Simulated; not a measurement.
# ThGa2 (P6/mmm): ballistic conductance

Aim: how many channels does ThGa2 (P6/mmm) offer at the Fermi level, and how does that depend on direction?

Calculated with an electronic-structure code; plane-wave DFT, LDA, PAW files; ballistic transport by layer matching (Landauer), zero bias.

**1. Set-up**

Symmetry: P6/mmm, No. 191, hexagonal system. The conventional cell has a = 4.235 Å, b = 4.235 Å, c = 4.286 Å, α = 90.00°, β = 90.00°, γ = 120.00°. Nearest to Th lie 12 Ga at 3.25 Å. Nearest to Ga lie 3 Ga at 2.45 Å and 6 Th at 3.25 Å. Farther neighbours are not listed.

Coordinates:

```cif
data_structure
_symmetry_space_group_name_H-M 'P 1'
_symmetry_Int_Tables_number 1
_cell_length_a 4.2349
_cell_length_b 4.2349
_cell_length_c 4.2862
_cell_angle_alpha 90.000
_cell_angle_beta 90.000
_cell_angle_gamma 120.000
_cell_volume 66.57
loop_
_atom_site_label
_atom_site_type_symbol
_atom_site_fract_x
_atom_site_fract_y
_atom_site_fract_z
_atom_site_occupancy
Th1 Th 0.00000 0.00000 0.00000 1
Ga2 Ga 0.33333 0.66667 0.50000 1
Ga3 Ga 0.66667 0.33333 0.50000 1
```

**2. The bulk crystal**

A single point of the primitive cell comes first: the pressure and the density of states show where the cell and the Fermi level stand.

The input, input.yaml:

```yaml
crystal:
  lattice:
    - [4.2349254595, 0.0, 0.0]
    - [-2.1174627298, 3.6675530311, 0.0]
    - [0.0, 0.0, 4.2862314]
  atoms:
    - { symbol: Th, position: [0.0, 0.0, 0.0] }
    - { symbol: Ga, position: [0.3333333333, 0.6666666667, 0.5] }
    - { symbol: Ga, position: [0.6666666667, 0.3333333333, 0.5] }
hamiltonian:
  xc: lda
scf:
  occupations: { method: fermi_dirac, width: 0.1 }
kpoints:
  mp_grid: { grid: [11, 11, 10] }
output:
  dos: { projected: false, e_range: [-8, 6], de: 0.05 }
  forces: true
  stress: true
```

On the command line:

```sh
> dft run input.yaml --threads 4 --pin off --max-ram 8192MiB --backend cpu --events-out ev --progress --plain --runs-dir out
```

Numbers of over 12 decimals in the logs are rounded to 6 here.

Output:

```text
Engine: dft, x86_64-unknown-linux-gnu
Pseudopotentials: kind: paw
Pseudopotential: Th, paw, valence charge 12, recommended cutoff 420 eV (normal), Th.paw
Pseudopotential: Ga, paw, valence charge 13, recommended cutoff 420 eV (normal), Ga.paw
Functional definition: SPW92
  exchange = slater_x
  correlation = pw_c
Crystal: 3 atoms, lattice volume = 66.573 Å³
Basis set: ecut = 420 eV, 1269 PW (Γ)
Bands: 23, of which v1, the nominal top of the filled ones, is band 19 counted from 1 (18 counted from 0)
Symmetry: 24 space group operations
Space group: P6/mmm (ITA 191), of the structure as read, at distance tolerance 4.1e-5 Å
k-points: 96 of 1210
Non-local potential: Th, projectors of the file, l = 0: 3, l = 1: 2, l = 2: 2, l = 3: 3
Non-local potential: Ga, projectors of the file, l = 0: 2, l = 1: 2, l = 2: 3, l = 3: 1
PAW form: soft (Blöchl's): semilocal exchange-correlation on the pseudo side does not see the compensation charge
PAW frozen core: Th, regenerated for the run's functional, and the local potential with it (the file was generated under x = pbe(κ = 0.804, μ = 0.219515), c = pbe(β = 0.066725))
PAW frozen core: Ga, regenerated for the run's functional, and the local potential with it (the file was generated under x = pbe(κ = 0.804, μ = 0.219515), c = pbe(β = 0.066725))
PAW one-centre angular grid: Th, 590 points (default); XC on 64 Gauss nodes
PAW one-centre angular grid: Ga, 590 points (default); XC on 64 Gauss nodes
Initial density: superposition of atomic densities (neutral atoms: chi_scale 0, normalization atom), corrected by the library's trained network
Initial wavefunctions: pseudopotential atomic-orbital guess
Functional: x = slater, c = lda
SCF iter   1: F=—  HF=-20288.313642 eV  |F-HF|=—  |Δ(HF+E_count)|=         —  Δρ=5.51e-3  dr2=9.97e-3  ethr=1.77e-3  ⟨swp⟩=5.0  Hψ=8332  notcnv=0
preconditioner: auto → Kerker (q_TF=auto, 2.485 Å⁻¹)  [metal: Δε(μ)=0.073 eV  Ē_g=13.477 eV  σ=0.100 eV  W_gap=0.18  n_scr=20 (ndim 8)  ℏωp=27.3 eV  f_vac=0.000  D(μ)=0.79/eV (n_scr^D=2)]
SCF iter   2: F=—  HF=-20288.311829 eV  |F-HF|=—  |Δ(HF+E_count)|=   1.81e-3  Δρ=2.74e-3  dr2=3.85e-3  ethr=2.62e-5  ⟨swp⟩=2.1  Hψ=4454  notcnv=0
SCF iter   3: F=—  HF=-20288.311053 eV  |F-HF|=—  |Δ(HF+E_count)|=   7.76e-4  Δρ=1.15e-3  dr2=5.03e-4  ethr=1.01e-5  ⟨swp⟩=2.0  Hψ=3633  notcnv=0
SCF iter   4: F=—  HF=-20288.310746 eV  |F-HF|=—  |Δ(HF+E_count)|=   3.07e-4  Δρ=2.63e-4  dr2=4.93e-5  ethr=1.32e-6  ⟨swp⟩=2.0  Hψ=3658  notcnv=0
SCF iter   5: F=—  HF=-20288.310731 eV  |F-HF|=—  |Δ(HF+E_count)|=   1.49e-5  Δρ=5.54e-5  dr2=3.78e-6  ethr=1.30e-7  ⟨swp⟩=2.0  Hψ=3625  notcnv=0
SCF iter   6: F=—  HF=-20288.310730 eV  |F-HF|=—  |Δ(HF+E_count)|=   8.10e-7  Δρ=1.60e-5  dr2=4.61e-7  ethr=9.94e-9  ⟨swp⟩=3.0  Hψ=4391  notcnv=0
SCF iter   7: F=-20288.310730 eV  HF=-20288.310730 eV  |F-HF|=1.96e-8  |Δ(HF+E_count)|=   1.36e-7  Δρ=5.06e-6  dr2=3.12e-8  ethr=2.63e-10  ⟨swp⟩=5.9  Hψ=9474  notcnv=0
SCF 1 converged in 7 iterations: F = -20288.310730 eV  dr2 = 3.12e-8
  greatest PAW one-centre occupation: 0.994 electrons in one spin orbital (limit 2), on the Ga atom at site 2 (counted from 0), in its partial waves of l = 2
SCF converged after 7 iterations
Free energy (F): -20288.310730 eV
Harris-Foulkes:  -20288.310730 eV  (|F-HF|=1.96e-8)
Internal energy: -20288.282074 eV  (E = F + TS)
E sigma→0 (E₀):  -20288.296402 eV
Entropy (-TS):   -0.028656 eV (-9.552 meV/atom)
Fermi energy:    12.907821 eV
--- Per-component energies (eV) ---
  E_band       = -29.660479
  E_kinetic    = 457.584849
  E_local      = -4255.826426  (includes V_loc(G=0)·N_el)
  E_nonlocal   = 1008.549009
  E_hartree    = 1963.290487
  E_xc         = -526.139456
  E_vxc        = -298.858274  (∫ρ·V_xc dr)
  E_paw        = -15510.102370  (= ΣΔE_a)
  E_vpaw       = -867.694166  (= ΣTr[D̂ρ^β])
  E_aug_tail   = -0.000240  (compensation charges beyond the density's cutoff)
  E_ewald      = -3429.335766
  E_core_change = 3.697839  (= ΣΔE_core)
  E_smearing   = -0.028656  (= −TS)
  E_closure    = 0.000000  (closes the sum)
  Σ components = -20288.310730   (vs F -20288.310730, Δ=0.00e0)
--- Forces (eV/Å), atoms counted from 1 ---
  atom   1  Th     0.00000000     0.00000000     0.00000000
  atom   2  Ga     0.00000000     0.00000000    -0.00000000
  atom   3  Ga     0.00000000    -0.00000000     0.00000000
  max |Σ_I F_I| component: 1.85e-17 eV/Å
--- Stress (GPa, compression-positive) ---
       -5.039962       0.000000      -0.000000
        0.000000      -5.039962      -0.000000
       -0.000000      -0.000000      -5.244827
  P = ⅓ Tr σ = -5.1083 GPa (-51.083 kbar)
--- Band table (eV; the first three rows and the last of 96) ---
  k-point 0: bands = [... 15 lower, 11.3995, 11.3995, 11.6281, 12.2438, 12.4416, 14.0846, 14.0846, 14.5712]
  k-point 1: bands = [... 15 lower, 11.1383, 11.4590, 11.4590, 12.5029, 12.5085, 13.9963, 13.9963, 14.5392]
  k-point 2: bands = [... 15 lower, 10.2317, 11.6304, 11.6304, 12.6846, 12.9604, 13.7386, 13.7386, 14.4350]
  k-point 95: bands = [... 15 lower, 6.1725, 10.6834, 11.4640, 11.8258, 14.1362, 14.3232, 14.5579, 14.5991]
```

Run time: 0.96 s. Hardware: 4 threads of AMD EPYC 9R45, shared host; peak memory 0.51 GiB; 3.2 s of CPU time.

This step gave:

- free energy: -20288.3107 eV
- energy at zero smearing: -20288.2964 eV
- Fermi energy: 12.91 eV
- pressure: -5.108 GPa

The density of states has structure finer than the step of the table below, so its rows give means over 0.2 eV, whole bins alone (the curve runs from -8 to 1.15 eV). Peaks (eV: height): -7.95: 1.56, -6.25: 1.04, -2.70: 2.65, -1.40: 4.86, -1.05: 3.60, 0.55: 4.04, 1.10: 4.84.

Cut short of the highest computed levels, where the bands run out. Table of density of states by energy, zero at the Fermi level; means over each step:

energy (eV), density of states (states/eV a cell) and a bar:
```
     -7.8       1.27 #########
     -7.6       0.98 #######
     -7.4       0.78 #####
     -7.2       0.50 ###
     -7.0       0.20 #
     -6.8       0.11 
     -6.6       0.27 #
     -6.4       0.66 ####
     -6.2       0.95 ######
     -6.0       0.82 #####
     -5.8       0.79 #####
     -5.6       0.79 #####
     -5.4       0.66 ####
     -5.2       0.57 ###
     -5.0       0.52 ###
     -4.8       0.46 ###
     -4.6       0.41 ##
     -4.4       0.44 ###
     -4.2       0.53 ###
     -4.0       0.65 ####
     -3.8       0.70 #####
     -3.6       0.52 ###
     -3.4       0.63 ####
     -3.2       0.91 ######
     -3.0       1.37 ##########
     -2.8       1.97 ##############
     -2.6       1.86 #############
     -2.4       1.43 ##########
     -2.2       1.33 #########
     -2.0       1.42 ##########
     -1.8       1.57 ###########
     -1.6       2.43 ##################
     -1.4       4.02 ##############################
     -1.2       2.67 ####################
     -1.0       3.22 ########################
     -0.8       2.08 ###############
     -0.6       1.50 ###########
     -0.4       1.04 #######
     -0.2       0.47 ###
      0.0       0.36 ##
      0.2       0.90 ######
      0.4       3.12 #######################
      0.6       3.37 #########################
      0.8       2.10 ###############
      1.0       3.50 ##########################
```

The pressure of -5.1 GPa shows that this functional would shrink the cell, by an amount that the stiffness sets; the lattice is kept as given.

**3. Current along the normal of (001)**

The cell is set up so that its first two vectors span the (001) plane. A perfect crystal passes every channel, so the count of right-moving states at the Fermi level is the result. The mesh across the current, 20×20, is finer than the density's, because channels open and close sharply across the zone. Energies from -0.27 to 0.27 eV in steps of 0.036 eV cover the slope of the Fermi function at 300 K, so the program can form a conductance.

The input, input.yaml:

```yaml
crystal:
  lattice:
    - [4.2349254595, 0.0, 0.0]
    - [-2.1174627298, 3.6675530311, 0.0]
    - [0.0, 0.0, 4.2862314]
  atoms:
    - { symbol: Th, position: [0.0, 0.0, 0.0] }
    - { symbol: Ga, position: [0.6666666667, 0.3333333333, 0.5] }
    - { symbol: Ga, position: [0.3333333333, 0.6666666667, 0.5] }
hamiltonian:
  xc: lda
scf:
  occupations: { method: fermi_dirac, width: 0.1 }
kpoints:
  mp_grid: { grid: [11, 11, 9] }
output:
  transmission:
    leads: [[0, 0]]
    kmesh: [20, 20]
    e_range: [-0.27, 0.27]
    de: 0.036
```

Output:

```text
[...]
Crystal: 3 atoms, lattice volume = 66.573 Å³
Basis set: ecut = 420 eV, 1269 PW (Γ)
Bands: 23, of which v1, the nominal top of the filled ones, is band 19 counted from 1 (18 counted from 0)
Symmetry: 24 space group operations
[...]
k-points: 80 of 1089
[...]
SCF iter   1: F=—  HF=-20288.313519 eV  |F-HF|=—  |Δ(HF+E_count)|=         —  Δρ=5.51e-3  dr2=9.97e-3  ethr=1.77e-3  ⟨swp⟩=4.8  Hψ=6938  notcnv=0
[...]
SCF iter   7: F=-20288.310624 eV  HF=-20288.310624 eV  |F-HF|=1.71e-8  |Δ(HF+E_count)|=   1.29e-7  Δρ=4.68e-6  dr2=2.68e-8  ethr=2.63e-10  ⟨swp⟩=4.0  Hψ=5068  notcnv=0
SCF 1 converged in 7 iterations: F = -20288.310624 eV  dr2 = 2.68e-8
[...]
transmission: 35 of 308 steps passed
transmission: 63 of 308 steps passed
[...]
transmission: 308 of 308 steps passed
SCF converged after 7 iterations
Free energy (F): -20288.310624 eV
[...]
Internal energy: -20288.281800 eV  (E = F + TS)
E sigma→0 (E₀):  -20288.296212 eV
Entropy (-TS):   -0.028823 eV (-9.608 meV/atom)
Fermi energy:    12.907609 eV
[...]
--- Band table (eV; the first three rows and the last of 80) ---
  k-point 0: bands = [... 15 lower, 11.3995, 11.3995, 11.6281, 12.2438, 12.4418, 14.0845, 14.0845, 14.5712]
  k-point 1: bands = [... 15 lower, 11.0482, 11.4729, 11.4729, 12.5173, 12.5527, 13.9753, 13.9753, 14.5315]
  k-point 2: bands = [... 15 lower, 10.0162, 11.6815, 11.6815, 12.7407, 13.0762, 13.6657, 13.6657, 14.4004]
  k-point 79: bands = [... 15 lower, 6.1860, 10.5772, 11.4895, 11.8203, 14.1559, 14.3161, 14.5537, 14.6045]
--- Transmission ---
  basis      : 139 plane waves across, 7 finite elements along
  points     : 44, standing for a mesh of 20 x 20
  filling    : by the input's occupations and mesh, since the crystals that have channels conduct as metals do. If one of these is a semiconductor, that mesh has misplaced its level
  energies   : 16 from -0.270000 to 0.270000 eV about the Fermi level, 0.036000 eV apart; the leads are filled to 0.000000 eV, and channels, transmission and decay are at 0.018000 eV
  crystal 0  : Th1Ga2, at the sites [0, 0], period 4.2862 Å: whole cells are its period
    offset         : up to 0.0000 Å between an atom of the period and one for which it stands
    filled         : 32.4 meV under the level at which it is neutral
    channels       : 3.050000e-1 a spin
    conductance    : 1.7132e14 S/m² at 300 K; may be off by some 0.0 % by where its bands' edges are placed, 40.5 % from the k-mesh, 0.1 % from the distance to neutral
    slowest decay  : 0.0066 /Å at (0.2500, 0.2500)
```

Wall time 31 s (4 threads); peak memory 0.58 GiB.

Numbers from this step:

```yaml
free_energy: -20288.3106 eV
energy_at_zero_smearing: -20288.2962 eV
cell_area: 15.53 Å²
ballistic_conductance_of_the_lead: 1.71e14 S/m²
estimated_errors_of_the_lead_s_conductance: 0, 40.5, 0.1 % (band edges, k-mesh, distance from neutral)
lead_conductance_per_cell: 0.3434 G₀
```

Per spin. Table of open channels, zone mean, lead by energy, zero at the Fermi level:

| energy (eV) | open channels, zone mean, lead |
| --- | --- |
| -0.270 | 0.395 |
| -0.234 | 0.38 |
| -0.198 | 0.335 |
| -0.162 | 0.32 |
| -0.126 | 0.305 |
| -0.090 | 0.335 |
| -0.054 | 0.38 |
| -0.018 | 0.38 |
| 0.018 | 0.305 |
| 0.054 | 0.305 |
| 0.090 | 0.485 |
| 0.126 | 0.53 |
| 0.162 | 0.67 |
| 0.198 | 0.67 |
| 0.234 | 0.67 |
| 0.270 | 0.91 |

Open channels over k1 and k2. At -0.0180 eV from the Fermi level (the log's summary may quote the solved energy on the other side of it).

Ten even steps from '_' (0.00) to '@' (2.00):
```
@@@@________________@@@@____++____++____
____________@@______________++______++__
____________________________++________++
______________@@________________________
++____________________________++________
____@@__________@@__________@@____++++++
________@@______@@@@______@@____________
____________@@@@++++++@@@@______________
@@____________@@++@@@@++@@____________@@
@@@@____________++@@@@@@++____________@@
@@@@____________@@++@@@@++@@____________
________________@@@@++++++@@@@__________
______________@@______@@@@______@@______
__++++++____@@__________@@__________@@__
++________++____________________________
__________________________@@____________
__++________++__________________________
____++______++______________@@__________
@@____++____++____@@@@________________@@
@@@@______++______@@@@@@______++______@@
```
Columns: k1 (b1) from -0.5 to 0.45; rows upwards: k2 (b2) from -0.5 to 0.45.

K parallel (0, 0); listed up to 1.5 Å⁻¹. The Im kz of the slowest decaying states by energy, zero at the Fermi level:

| energy (eV) | decay 1 (Å⁻¹) | decay 2 (Å⁻¹) | decay 3 (Å⁻¹) | decay 4 (Å⁻¹) |
| --- | --- | --- | --- | --- |
| -0.270 | 0.189 | 0.270 | 0.300 | - |
| -0.234 | 0.195 | 0.270 | 0.288 | - |
| -0.198 | 0.200 | 0.269 | 0.275 | - |
| -0.162 | 0.205 | 0.261 | 0.269 | - |
| -0.126 | 0.209 | 0.246 | 0.269 | 1.50 |
| -0.090 | 0.213 | 0.231 | 0.269 | 1.49 |
| -0.054 | 0.214 | 0.216 | 0.269 | 1.49 |
| -0.018 | 0.195 | 0.218 | 0.269 | 1.48 |
| 0.018 | 0.174 | 0.220 | 0.269 | 1.48 |
| 0.054 | 0.149 | 0.222 | 0.270 | 1.47 |
| 0.090 | 0.120 | 0.223 | 0.270 | 1.46 |
| 0.126 | 0.0793 | 0.224 | 0.270 | 1.46 |
| 0.162 | 0.224 | 0.271 | 1.45 | - |
| 0.198 | 0.224 | 0.271 | 1.45 | - |
| 0.234 | 0.223 | 0.272 | 1.44 | - |
| 0.270 | 0.222 | 0.272 | 1.43 | - |

The program's largest error estimate for it is 40 %, from the k-mesh.

By hand: G/A = G0 N/A = 7.748×10⁻⁵ S × 0.3434 / 15.53×10⁻²⁰ m² = 0.171×10¹⁵ S/m², with N the thermal mean of the channels per spin.

**4. Current along the normal of (100)**

The cell is set up so that its first two vectors span the (100) plane. A perfect crystal passes every channel, so the count of right-moving states at the Fermi level is the result.

System of this step: ThGa2. It takes space group P6/mmm (No. 191, hexagonal). The conventional cell has a = 4.235 Å, b = 4.235 Å, c = 4.286 Å, α = 90.00°, β = 90.00°, γ = 120.00°. Th has 12 Ga at 3.25 Å nearest. Nearest to Ga lie 3 Ga at 2.45 Å and 6 Th at 3.25 Å. built on the (1 0 0) plane. Farther neighbours are not listed.

The input, input.yaml:

```yaml
crystal:
  lattice:
    - [4.2349254595, 0.0, 0.0]
    - [0.0, 4.2862314, 0.0]
    - [0.0, 0.0, 7.3351060622]
  atoms:
    - { symbol: Th, position: [0.0, 0.0, 0.0] }
    - { symbol: Ga, position: [0.5, 0.5, 0.1666666667] }
    - { symbol: Ga, position: [0.0, 0.5, 0.3333333333] }
    - { symbol: Th, position: [0.5, 0.0, 0.5] }
    - { symbol: Ga, position: [0.0, 0.5, 0.6666666667] }
    - { symbol: Ga, position: [0.5, 0.5, 0.8333333333] }
hamiltonian:
  xc: lda
scf:
  occupations: { method: fermi_dirac, width: 0.1 }
kpoints:
  mp_grid: { grid: [9, 9, 6] }
output:
  transmission:
    leads: [[0, 0]]
    kmesh: [18, 18]
    e_range: [-0.27, 0.27]
    de: 0.036
```

Output:

```text
[...]
Crystal: 6 atoms, lattice volume = 133.146 Å³
Basis set: ecut = 420 eV, 2573 PW (Γ)
Bands: 46, of which v1, the nominal top of the filled ones, is band 38 counted from 1 (37 counted from 0)
Symmetry: 16 space group operations
[...]
k-points: 100 of 486
[...]
SCF iter   1: F=—  HF=-40576.627002 eV  |F-HF|=—  |Δ(HF+E_count)|=         —  Δρ=5.55e-3  dr2=2.07e-2  ethr=1.77e-3  ⟨swp⟩=5.0  Hψ=18606  notcnv=0
[...]
SCF iter   7: F=-40576.620261 eV  HF=-40576.620261 eV  |F-HF|=4.12e-8  |Δ(HF+E_count)|=   2.53e-7  Δρ=4.70e-6  dr2=5.98e-8  ethr=1.32e-10  ⟨swp⟩=3.9  Hψ=14210  notcnv=0
SCF 1 converged in 7 iterations: F = -40576.620261 eV  dr2 = 5.98e-8
[...]
transmission: 120 of 1200 steps passed
transmission: 240 of 1200 steps passed
[...]
transmission: 1200 of 1200 steps passed
SCF converged after 7 iterations
Free energy (F): -40576.620261 eV
[...]
Internal energy: -40576.560056 eV  (E = F + TS)
E sigma→0 (E₀):  -40576.590158 eV
Entropy (-TS):   -0.060205 eV (-10.034 meV/atom)
Fermi energy:    12.907651 eV
[...]
--- Band table (eV; the first three rows and the last of 100) ---
  k-point 0: bands = [... 34 lower, 11.3997, 11.3998, 11.6279, 12.2441, 12.4422, 13.5572, 14.0850, 14.0850, ... 4 higher]
  k-point 1: bands = [... 34 lower, 11.3207, 11.4133, 11.7052, 12.1483, 13.0542, 13.6308, 13.9786, 14.0302, ... 4 higher]
  k-point 2: bands = [... 34 lower, 11.4507, 11.5891, 11.8744, 11.9182, 13.3666, 13.6329, 13.8293, 14.0826, ... 4 higher]
  k-point 99: bands = [... 34 lower, 10.5154, 10.5154, 12.2557, 12.2557, 13.6693, 13.6693, 14.4982, 14.4982, ... 4 higher]
--- Transmission ---
  basis      : 161 plane waves across, 12 finite elements along
  points     : 100, standing for a mesh of 18 x 18
[...]
crystal 0  : Ga4Th2, at the sites [0, 0], period 7.3351 Å: whole cells are its period
[...]
filled         : 35.0 meV under the level at which it is neutral
    channels       : 5.000000e-1 a spin
[...]
slowest decay  : 0.0047 /Å at (0.1111, 0.2222)
```

It took 2.6 min on 4 threads; peak memory 0.85 GiB; 7.6 min of CPU time.

This step gave:

- free energy: -40576.6203 eV
- energy at zero smearing: -40576.5902 eV
- cell area: 18.15 Å²
- ballistic conductance of the lead: 2.15e14 S/m²
- estimated errors of the lead's conductance: 0, 24.8, 8 % (band edges, k-mesh, distance from neutral)
- lead conductance per cell: 0.5028 G₀

Per spin. Open channels, zone mean, lead against energy, zero at the Fermi level:

| energy (eV) | open channels, zone mean, lead |
| --- | --- |
| -0.270 | 0.617 |
| -0.234 | 0.574 |
| -0.198 | 0.512 |
| -0.162 | 0.5 |
| -0.126 | 0.457 |
| -0.090 | 0.481 |
| -0.054 | 0.457 |
| -0.018 | 0.469 |
| 0.018 | 0.5 |
| 0.054 | 0.574 |
| 0.090 | 0.636 |
| 0.126 | 0.679 |
| 0.162 | 0.735 |
| 0.198 | 0.846 |
| 0.234 | 1.03 |
| 0.270 | 1.06 |

(Continued in part 2 of 2.)

[Logs are printed without paths, hosts, clocks, repeated set-up lines and the standing remarks that a program may print on its own settings, such as how far it seeks lower states.]

[Hosts, paths, dates, database ids (printed as entryN), source tags and the programs' standing remarks are cut or masked in the printed files.]
